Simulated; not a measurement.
# Charge state 0 of Pb_Mg in MgF2 (P4_2/mnm)

Aim: the structure, spin and electronic states of Pb_Mg in MgF2 (P4_2/mnm) with charge 0. The model is a cell of 72 host atoms with 1 Mg taken out and 1 Pb put in.

Main program and level: unnamed code; plane-wave PAW DFT, PBEsol; relaxation and single points of a defect supercell.

## Step 1: Set-up

The cell holds 72 atoms: 23 Mg, 48 F and 1 Pb. Cell: a = 9.279 Å, b = 9.279 Å, c = 9.191 Å, α = 90.0°, β = 90.0°, γ = 90.0°. It derives from MgF2 (space group P4_2/mnm). Nearest the centre at fractional (0.500, 0.500, 0.667): Pb68 at 0.00 Å, F15 at 1.99 Å, F71 at 1.99 Å, F28 at 2.00 Å, F54 at 2.00 Å, F34 at 2.00 Å, F48 at 2.00 Å, Mg62 at 3.06 Å.

As a file:

```xyz
72
Lattice="9.2787 0.0000 0.0000 0.0000 9.2787 0.0000 0.0000 0.0000 9.1909" Properties=species:S:1:pos:R:3 pbc="T T T"
Mg    2.3197    2.3197    1.5318
Mg    0.0000    0.0000    0.0000
F     3.2315    3.2315    0.0000
F     3.7276    0.9118    1.5318
F     1.4079    1.4079    0.0000
F     0.9118    3.7276    1.5318
Mg    2.3197    2.3197    4.5955
Mg    0.0000    0.0000    3.0636
F     3.2315    3.2315    3.0636
F     3.7276    0.9118    4.5955
F     1.4079    1.4079    3.0636
F     0.9118    3.7276    4.5955
Mg    2.3197    2.3197    7.6591
Mg    0.0000    0.0000    6.1273
F     3.2315    3.2315    6.1273
F     3.7276    0.9118    7.6591
F     1.4079    1.4079    6.1273
F     0.9118    3.7276    7.6591
Mg    2.3197    6.9591    1.5318
Mg    0.0000    4.6394    0.0000
F     3.2315    7.8709    0.0000
F     3.7276    5.5512    1.5318
F     1.4079    6.0472    0.0000
F     0.9118    8.3669    1.5318
Mg    2.3197    6.9591    4.5955
Mg    0.0000    4.6394    3.0636
F     3.2315    7.8709    3.0636
F     3.7276    5.5512    4.5955
F     1.4079    6.0472    3.0636
F     0.9118    8.3669    4.5955
Mg    2.3197    6.9591    7.6591
Mg    0.0000    4.6394    6.1273
F     3.2315    7.8709    6.1273
F     3.7276    5.5512    7.6591
F     1.4079    6.0472    6.1273
F     0.9118    8.3669    7.6591
Mg    6.9591    2.3197    1.5318
Mg    4.6394    0.0000    0.0000
F     7.8709    3.2315    0.0000
F     8.3669    0.9118    1.5318
F     6.0472    1.4079    0.0000
F     5.5512    3.7276    1.5318
Mg    6.9591    2.3197    4.5955
Mg    4.6394    0.0000    3.0636
F     7.8709    3.2315    3.0636
F     8.3669    0.9118    4.5955
F     6.0472    1.4079    3.0636
F     5.5512    3.7276    4.5955
Mg    6.9591    2.3197    7.6591
Mg    4.6394    0.0000    6.1273
F     7.8709    3.2315    6.1273
F     8.3669    0.9118    7.6591
F     6.0472    1.4079    6.1273
F     5.5512    3.7276    7.6591
Mg    6.9591    6.9591    1.5318
Mg    4.6394    4.6394    0.0000
F     7.8709    7.8709    0.0000
F     8.3669    5.5512    1.5318
F     6.0472    6.0472    0.0000
F     5.5512    8.3669    1.5318
Mg    6.9591    6.9591    4.5955
Mg    4.6394    4.6394    3.0636
F     7.8709    7.8709    3.0636
F     8.3669    5.5512    4.5955
F     6.0472    6.0472    3.0636
F     5.5512    8.3669    4.5955
Mg    6.9591    6.9591    7.6591
Pb    4.6394    4.6394    6.1273
F     7.8709    7.8709    6.1273
F     8.3669    5.5512    7.6591
F     6.0472    6.0472    6.1273
F     5.5512    8.3669    7.6591
```

The host's dielectric constants go in as inputs: (2.03, 2.03, 2.06) for the electrons alone, (5.73, 5.73, 4.84) with the ions, from a response run on this crystal (DFPT, PBEsol) at that run's own cell.

The cell's shortest repeat is 9.2 Å.

## Step 2: Relaxing the atoms, PBEsol

Each atom starts 0.05 Å or so off its site in a random direction: a symmetric start keeps its symmetry, and would miss off-centre moves and Jahn–Teller distortions. Forces are taken at one point at (¼, ¼, ¼).

The input, q0.relax/input.yaml:

```yaml
crystal:
  lattice:
    - [4.63936861, 0.0, 0.0]
    - [0.0, 4.63936861, 0.0]
    - [0.0, 0.0, 3.06364118]
  atoms:
    - { symbol: Mg, position: [0.5, 0.5, 0.5] }
    - { symbol: Mg, position: [0.0, 0.0, 0.0] }
    - { symbol: F, position: [0.69653738, 0.69653738, 0.0] }
    - { symbol: F, position: [0.80346262, 0.19653738, 0.5] }
    - { symbol: F, position: [0.30346262, 0.30346262, 0.0] }
    - { symbol: F, position: [0.19653738, 0.80346262, 0.5] }
  supercell: [2, 2, 3]
  defects: [{ substitution: { at: 67, symbol: Pb } }]
basis:
  ecutwfc: 420
  xc_grid: 2
hamiltonian:
  xc: pbesol
  pseudopotentials: { kind: paw, paw: { folder: soft_1 }, xc_functional: pbe }
kpoints:
  mp_grid: { grid: [1, 1, 1], shift: [0.25, 0.25, 0.25] }
scf:
  occupations: { method: fixed }
  max_iter: 80
output:
  forces: true
  charged_corrections: { epsilon: [2.03, 2.03, 2.06], static_epsilon: [5.73, 5.73, 4.84] }
relax:
  f_tol: 0.02
  max_steps: 80
  random_displacement: { amplitude: 0.05, seed: 1842 }
checkpoint:
  write: "../q0.relax.run"
  compress: false
  write_wavefunctions: true
  write_every: 100000
```

Run with:

```console
> dft run input.yaml --threads 4 --pin off --max-ram 7536MiB --backend cpu --events-out ev --progress --plain --runs-dir out
```

Numbers of over 12 decimals in the logs are rounded to 6 here.

Log:

```text
[... repeated set-up lines and file paths are left out, and long positions are rounded to six places ...]
Engine: dft, aarch64-unknown-linux-gnu
Pseudopotentials: kind: paw
Pseudopotential: Mg, paw, valence charge 10, recommended cutoff 420 eV (normal), soft_1/Mg.paw
Pseudopotential: F, paw, valence charge 7, recommended cutoff 420 eV (normal), soft_1/F.paw
Pseudopotential: Pb, paw, valence charge 14, recommended cutoff 420 eV (normal), soft_1/Pb.paw
Functional definition: PBEsol
  exchange = pbesol_x
  correlation = pbesol_c
Crystal: 72 atoms, lattice volume = 791.292 Å³
Basis set: ecut = 420 eV, 15483 PW (Γ), exchange–correlation on 128×128×128 points (8 copies of the dense FFT grid, shifted against one another)
Bands: 362, of which v1, the nominal top of the filled ones, is band 290 counted from 1 (289 counted from 0)
Symmetry: 1 space group operations
k-points: 1
Non-local potential: Mg, projectors of the file, l = 0: 3, l = 1: 2, l = 2: 1
Non-local potential: F, projectors of the file, l = 0: 2, l = 1: 2, l = 2: 1
Non-local potential: Pb, projectors of the file, l = 0: 2, l = 1: 2, l = 2: 2, l = 3: 1
PAW form: soft (Blöchl's): semilocal exchange-correlation on the pseudo side does not see the compensation charge
PAW frozen core: Mg, regenerated for the run's functional, and the local potential with it (the file was generated under x = pbe(κ = 0.804, μ = 0.219515), c = pbe(β = 0.066725))
PAW frozen core: F, regenerated for the run's functional, and the local potential with it (the file was generated under x = pbe(κ = 0.804, μ = 0.219515), c = pbe(β = 0.066725))
PAW frozen core: Pb, regenerated for the run's functional, and the local potential with it (the file was generated under x = pbe(κ = 0.804, μ = 0.219515), c = pbe(β = 0.066725))
PAW one-centre angular grid: Mg, 110 points (default); XC on 64 Gauss nodes
PAW one-centre angular grid: F, 110 points (default); XC on 64 Gauss nodes
PAW one-centre angular grid: Pb, 590 points (default); XC on 64 Gauss nodes
Initial density: superposition of atomic densities (chi_scale 0.1, normalization cell, long waves kept (reshape's long-wave potential 0.16 eV rms))
Initial wavefunctions: pseudopotential atomic-orbital guess
Functional: x = pbesol(κ = 0.804, μ = 0.123457), c = pbesol(β = 0.046)
SCF iter   1: F=—  HF=-94288.623935 eV  |F-HF|=—  |Δ(HF+E_count)|=         —  Δρ=1.14e-1  dr2=7.02e1  ethr=3.10e-3  ⟨swp⟩=5.0  Hψ=1074  notcnv=0  defer=69
preconditioner: auto → Resta (q_TF=auto, 2.591 Å⁻¹)  ε∞=3.0  [insulator: Δε(μ)=1.308 eV  Ē_g=18.507 eV  n_scr=250 (ndim 8)  ℏωp=26.2 eV  f_vac=0.003  ε∞_Penn≈3.0]
SCF iter   2: F=—  HF=-94267.210536 eV  |F-HF|=—  |Δ(HF+E_count)|=    2.14e1  Δρ=4.74e-2  dr2=1.54e1  ethr=3.10e-3  ⟨swp⟩=3.0  Hψ=661  notcnv=0  defer=69
SCF iter   3: F=—  HF=-94264.134539 eV  |F-HF|=—  |Δ(HF+E_count)|=    3.08e0  Δρ=1.87e-2  dr2=2.87e0  ethr=2.65e-3  ⟨swp⟩=2.0  Hψ=541  notcnv=0  defer=68
SCF iter   4: F=—  HF=-94263.474890 eV  |F-HF|=—  |Δ(HF+E_count)|=   6.60e-1  Δρ=4.52e-3  dr2=1.77e-1  ethr=4.95e-4  ⟨swp⟩=3.0  Hψ=795  notcnv=0  defer=70
SCF iter   5: F=—  HF=-94263.482033 eV  |F-HF|=—  |Δ(HF+E_count)|=   7.14e-3  Δρ=1.68e-3  dr2=1.48e-2  ethr=3.06e-5  ⟨swp⟩=2.0  Hψ=586  notcnv=0  defer=70
SCF iter   6: F=—  HF=-94263.489635 eV  |F-HF|=—  |Δ(HF+E_count)|=   7.60e-3  Δρ=1.18e-3  dr2=6.47e-3  ethr=2.55e-6  ⟨swp⟩=3.0  Hψ=495  notcnv=0  defer=70
SCF iter   7: F=—  HF=-94263.491326 eV  |F-HF|=—  |Δ(HF+E_count)|=   1.69e-3  Δρ=1.58e-4  dr2=1.39e-4  ethr=1.12e-6  ⟨swp⟩=2.0  Hψ=562  notcnv=0  defer=70
SCF iter   8: F=—  HF=-94263.491516 eV  |F-HF|=—  |Δ(HF+E_count)|=   1.90e-4  Δρ=7.42e-5  dr2=2.46e-5  ethr=2.40e-8  ⟨swp⟩=3.0  Hψ=722  notcnv=0  defer=70
SCF iter   9: F=-94263.491516 eV  HF=-94263.491517 eV  |F-HF|=3.68e-7  |Δ(HF+E_count)|=   9.96e-7  Δρ=2.31e-5  dr2=2.50e-6  ethr=1.72e-9  ⟨swp⟩=6.0  Hψ=1291  notcnv=0
SCF 1 converged in 9 iterations: F = -94263.491516 eV  dr2 = 2.50e-6
  greatest PAW one-centre occupation: 1.000 electrons in one spin orbital (limit 2), on the Mg atom at site 30 (counted from 0), in its partial waves of l = 0
relax step   1: F+E_penalty+E_count = -94263.49151620 eV  Δ(F+E_penalty+E_count) = +0.000e0 eV  max|allowed force component| = 5.794e0 eV/Å  Δτ_max = 0.0000 Å  (9 SCF iters, dr2 threshold 1.00e-5 eV, accepted)
[... the SCF cycles and remarks between the steps are left out from here to the last step ...]
relax step   2: F+E_penalty+E_count = -94268.98608539 eV  Δ(F+E_penalty+E_count) = -5.495e0 eV  max|allowed force component| = 2.125e0 eV/Å  Δτ_max = 0.1959 Å  (6 SCF iters, dr2 threshold 1.00e-4 eV, accepted)
relax step   3: F+E_penalty+E_count = -94270.53522805 eV  Δ(F+E_penalty+E_count) = -1.549e0 eV  max|allowed force component| = 3.686e-1 eV/Å  Δτ_max = 0.2000 Å  (6 SCF iters, dr2 threshold 1.00e-4 eV, accepted)
relax step   4: F+E_penalty+E_count = -94270.60364778 eV  Δ(F+E_penalty+E_count) = -6.842e-2 eV  max|allowed force component| = 7.589e-2 eV/Å  Δτ_max = 0.2000 Å  (7 SCF iters, dr2 threshold 8.49e-6 eV, accepted)
relax step   5: F+E_penalty+E_count = -94270.61067873 eV  Δ(F+E_penalty+E_count) = -7.031e-3 eV  max|allowed force component| = 5.413e-2 eV/Å  Δτ_max = 0.0479 Å  (7 SCF iters, accepted)
SCF iter   1: F=—  HF=-94270.611963 eV  |F-HF|=—  |Δ(HF+E_count)|=         —  Δρ=1.17e-3  dr2=7.06e-3  ethr=8.77e-6  ⟨swp⟩=6.0  Hψ=698  notcnv=0  defer=70
SCF iter   2: F=—  HF=-94270.610454 eV  |F-HF|=—  |Δ(HF+E_count)|=   1.51e-3  Δρ=5.47e-4  dr2=1.10e-3  ethr=1.22e-6  ⟨swp⟩=2.0  Hψ=539  notcnv=0  defer=70
SCF iter   3: F=—  HF=-94270.610295 eV  |F-HF|=—  |Δ(HF+E_count)|=   1.59e-4  Δρ=1.36e-4  dr2=7.15e-5  ethr=1.89e-7  ⟨swp⟩=2.0  Hψ=565  notcnv=0  defer=69
SCF iter   4: F=—  HF=-94270.612307 eV  |F-HF|=—  |Δ(HF+E_count)|=   2.01e-3  Δρ=6.22e-5  dr2=1.75e-5  ethr=1.23e-8  ⟨swp⟩=2.0  Hψ=564  notcnv=0  defer=65
SCF iter   5: F=—  HF=-94270.612304 eV  |F-HF|=—  |Δ(HF+E_count)|=   3.02e-6  Δρ=1.16e-5  dr2=6.45e-7  ethr=3.03e-9  ⟨swp⟩=2.0  Hψ=494  notcnv=0  defer=65
SCF iter   6: F=-94270.612304 eV  HF=-94270.612304 eV  |F-HF|=4.43e-8  |Δ(HF+E_count)|=   3.64e-7  Δρ=4.05e-6  dr2=7.85e-8  ethr=1.72e-11  ⟨swp⟩=5.0  Hψ=1208  notcnv=0
SCF 6 converged in 6 iterations: F = -94270.612304 eV  dr2 = 7.85e-8
relax step   6: F+E_penalty+E_count = -94270.61230410 eV  Δ(F+E_penalty+E_count) = -1.625e-3 eV  max|allowed force component| = 5.951e-3 eV/Å  Δτ_max = 0.0213 Å  (6 SCF iters, accepted)
NSCF: frozen V_eff on 1 k-points
the band table was solved once a step of the walk had ended and its energy, with any forces and stress, was formed, with the checks that follow a solve (1523 applications of the Hamiltonian). They found nothing against the state; [...]
SCF converged after 6 iterations
Free energy (F): -94270.612304 eV
Harris-Foulkes:  -94270.612304 eV  (|F-HF|=4.43e-8)
Internal energy: -94270.612304 eV  (E = F + TS)
E sigma→0 (E₀):  -94270.612304 eV
Fermi energy:    4.302831 eV
--- Per-component energies (eV) ---
  E_band       = -9456.891516
  E_kinetic    = 11482.764187
  E_local      = -65521.624919  (includes V_loc(G=0)·N_el)
  E_nonlocal   = 9002.222651
  E_hartree    = 22991.782040
  E_xc         = -4491.563793
  E_vxc        = -5675.615304  (∫ρ·V_xc dr)
  E_paw        = -26421.989960  (= ΣΔE_a)
  E_vpaw       = -4728.224855  (= ΣTr[D̂ρ^β])
  E_aug_tail   = 0.028870  (compensation charges beyond the density's cutoff)
  E_ewald      = -41315.684631
  E_core_change = 3.453251  (= ΣΔE_core)
  E_smearing   = -0.000000  (= −TS)
  E_closure    = -0.000000  (closes the sum)
  Σ components = -94270.612304   (vs F -94270.612304, Δ=0.00e0)
--- Forces (eV/Å), atoms counted from 1 ---
  atom   1  Mg     0.00154252     0.00121169     0.00015852
  atom   2  Mg    -0.00026839     0.00098528     0.00009295
  [... 12 atoms left out ...]
  atom  15  F      0.00235784     0.00322599     0.00003133
  [... 12 atoms left out ...]
  atom  28  F     -0.00063626     0.00112460     0.00060959
  [... 5 atoms left out ...]
  atom  34  F     -0.00080143     0.00112107    -0.00067942
  atom  35  F      0.00235144     0.00030470     0.00001022
  [... 12 atoms left out ...]
  atom  48  F     -0.00174214     0.00180870     0.00042077
  [... 5 atoms left out ...]
  atom  54  F     -0.00163221     0.00152514    -0.00056544
  [... 1 atom left out ...]
  atom  56  Mg    -0.00044216    -0.00048109    -0.00217479
  [... 5 atoms left out ...]
  atom  62  Mg    -0.00022002    -0.00067763     0.00235031
  [... 5 atoms left out ...]
  atom  68  Pb     0.00595125    -0.00535681     0.00009004
  [... 2 atoms left out ...]
  atom  71  F     -0.00285207    -0.00205489    -0.00043070
  [... 1 atom left out ...]
  max |Σ_I F_I| component: 1.12e-5 eV/Å
--- Band table (eV) ---
  k-point 0: bands = ["-67.9842", "-67.9840", "-67.9232", "-67.9225", [... 354 left out ...] "18.1376", "18.1752", "18.2155", "18.2564"]
--- Relaxed structure (6 steps of the walk, 6 accepted, 0 SCFs on fresh bases) ---
  F+E_penalty+E_count = -94270.61230410 eV   max|allowed force component| = 5.951e-3 eV/Å
  atoms:
    - { symbol: Mg, position: [0.252421, 0.249535, 0.166258] }
    - { symbol: Mg, position: [-0.001264, 0.000808, 0.001820] }
    [... 12 atoms left out ...]
    - { symbol: F, position: [0.340519, 0.316953, 0.666262] }
    [... 12 atoms left out ...]
    - { symbol: F, position: [0.384984, 0.614546, 0.451242] }
    [... 5 atoms left out ...]
    - { symbol: F, position: [0.384938, 0.614480, 0.881235] }
    - { symbol: F, position: [0.159874, 0.648105, 0.666255] }
    [... 12 atoms left out ...]
    - { symbol: F, position: [0.603908, 0.395718, 0.478482] }
    [... 5 atoms left out ...]
    - { symbol: F, position: [0.603880, 0.395695, 0.854005] }
    [... 1 atom left out ...]
    - { symbol: Mg, position: [0.502030, 0.497525, 0.008427] }
    [... 5 atoms left out ...]
    - { symbol: Mg, position: [0.502036, 0.497541, 0.324057] }
    [... 5 atoms left out ...]
    - { symbol: Pb, position: [0.477759, 0.521770, 0.666238] }
    [... 2 atoms left out ...]
    - { symbol: F, position: [0.682540, 0.659073, 0.666269] }
    [... 1 atom left out ...]
```

Wall time 92 s (4 threads of Arm Neoverse V1, shared host); peak memory 1.8 GiB; 5.8 min of CPU time.

The steps of the relaxation:

```
step  energy less that of the first step (eV)  largest force component (eV/Å)
   1                                   0.0000                          5.7936
   2                                  -5.4946                          2.1245
   3                                  -7.0437                          0.3686
   4                                  -7.1121                          0.0759
   5                                  -7.1192                          0.0541
   6                                  -7.1208                          0.0060
```

The atoms that moved most (Å, from the sites as typed, ahead of the random displacement, the mean shift of all atoms taken out):

```csv
atom,dx,dy,dz,length
F28,-0.152,0.152,-0.444,0.494
F34,-0.153,0.151,0.444,0.493
F15,-0.069,-0.290,0.000,0.298
F71,0.289,0.069,0.000,0.297
Pb68,-0.203,0.203,0.000,0.287
F48,0.055,-0.055,-0.194,0.209
F54,0.055,-0.055,0.194,0.209
F29,-0.110,0.083,-0.038,0.142
```

The largest force component ends at 0.0060 eV/Å, within the tolerance of 0.02 eV/Å. The energy fell by 7.12 eV, counted from the randomly displaced start.

Neighbours of Pb68 at the end:

| atom | distance (Å) |
| --- | --- |
| F15 | 2.288 |
| F71 | 2.288 |
| F34 | 2.321 |
| F28 | 2.321 |
| F48 | 2.391 |
| F54 | 2.391 |
| Mg62 | 3.161 |
| Mg56 | 3.161 |
| F33 | 3.174 |
| F35 | 3.174 |

(Part 1 of 2 ends here.)

[Logs are printed without paths, hosts, clocks, repeated set-up lines and the standing remarks that a program may print on its own settings, such as how far it seeks lower states.]

[Hosts, paths, dates, database ids (printed as entryN), source tags and the programs' standing remarks are cut or masked in the printed files.]

[A defect's name tells the site on which it was built; relaxed atoms can leave that site.]

[For some hosts the program warned that the k-mesh of the response run may be too coarse for force constants and the static dielectric constant; such warnings are not shown here.]
